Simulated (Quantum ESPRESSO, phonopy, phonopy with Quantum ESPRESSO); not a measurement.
# Calculated records

**KI (Fm-3m): phonons against volume**

It takes space group Fm-3m (No. 225, cubic). The conventional cell has a = 6.784 Å, b = 6.784 Å, c = 6.784 Å, α = 90.00°, β = 90.00°, γ = 90.00°. K has 6 I at 3.39 Å nearest. Nearest to I lie 6 K at 3.39 Å. Farther neighbours and most contacts between anions are not listed.

```yaml
method: DFT LDA, scalar-relativistic, plane waves, GBRV ultrasoft pseudopotentials
program: Quantum ESPRESSO 7.5, phonopy with Quantum ESPRESSO 4.10.0 / 7.5 and phonopy 4.10.0
settings_of_one_run: cutoff 40 Ry, 4×4×4 k-mesh, fixed occupations, 2×2×2 supercell, supercell k mesh 2×2×2, displacement 0.02 Å
notes: The printed pressures lie 0.52 GPa below −dE/dV of the same runs on average, in a series that spans 1.5 GPa: energy and stress disagree, as they do when the basis is incomplete, so the pressures are not converged, and volume, bulk modulus and expansion from the fit are rough. The supercell is 8.0 Å across at its narrowest and was not tested against a larger one: only its own wavevectors are exact, and acoustic branches between them, with the entropy at low temperature, can be off.
volume_expansion_coefficient_at_300_k: 127.1 1e-6/K
isothermal_bulk_modulus_at_300_k: 12.55 GPa
c_p_at_300_k: 26.12 J/mol-atom/K
grueneisen_parameter_at_300_k: 1.6
mean_mode_grueneisen_parameter_at_300_k: 1.44
```

Near room temperature KI expands by 127 × 10⁻⁶/K in volume by LDA, with C_P = 26.1 J/(mol K) per mole of atoms and B_T = 12.6 GPa. The table stops at 450 K because beyond it the fitted volume comes within 1 % of the largest computed cell, where the fit loses its support.

Measured cost of this study's runs, whether or not they are used above (LDA, KI, cutoff 40 Ry), on shared hosts:

| program | run | atoms | k-mesh | supercell | hardware | runs | wall time |
| --- | --- | --- | --- | --- | --- | --- | --- |
| Quantum ESPRESSO's pw.x | SCF | 2 | 4×4×4 | – | 8 MPI ranks of Arm Neoverse V1 | 1 | 2.7 s |
| Quantum ESPRESSO's pw.x | cell relaxation | 2 | 6×6×6 | – | 8 MPI ranks of Arm Neoverse V1 | 1 | 26 s |
| Quantum ESPRESSO's pw.x | SCF | 2 | 6×6×6 | – | 8 MPI ranks of Arm Neoverse V1 | 6 | 4.7 to 6 s each |
| Quantum ESPRESSO's ph.x | phonons by linear response | 2 | 6×6×6 | – | 8 MPI ranks of Arm Neoverse V1 | 6 | 58 to 66 s each |
| Quantum ESPRESSO's pw.x | SCF | 16 in the unit cell | 2×2×2 | 2×2×2 | 4 MPI ranks of Arm Neoverse V1 | 7 | 4.3 to 5.5 min each |

Each time is that of one step. Some steps read the files of earlier runs, which need not all be listed here.

[Logs are printed without paths, hosts, clocks, repeated set-up lines and the standing remarks that a program may print on its own settings, such as how far it seeks lower states.]

[Hosts, paths, dates, database ids (printed as entryN), source tags and the programs' standing remarks are cut or masked in the printed files.]

[A step with changed settings may run another functional than the one named; its input shows which.]
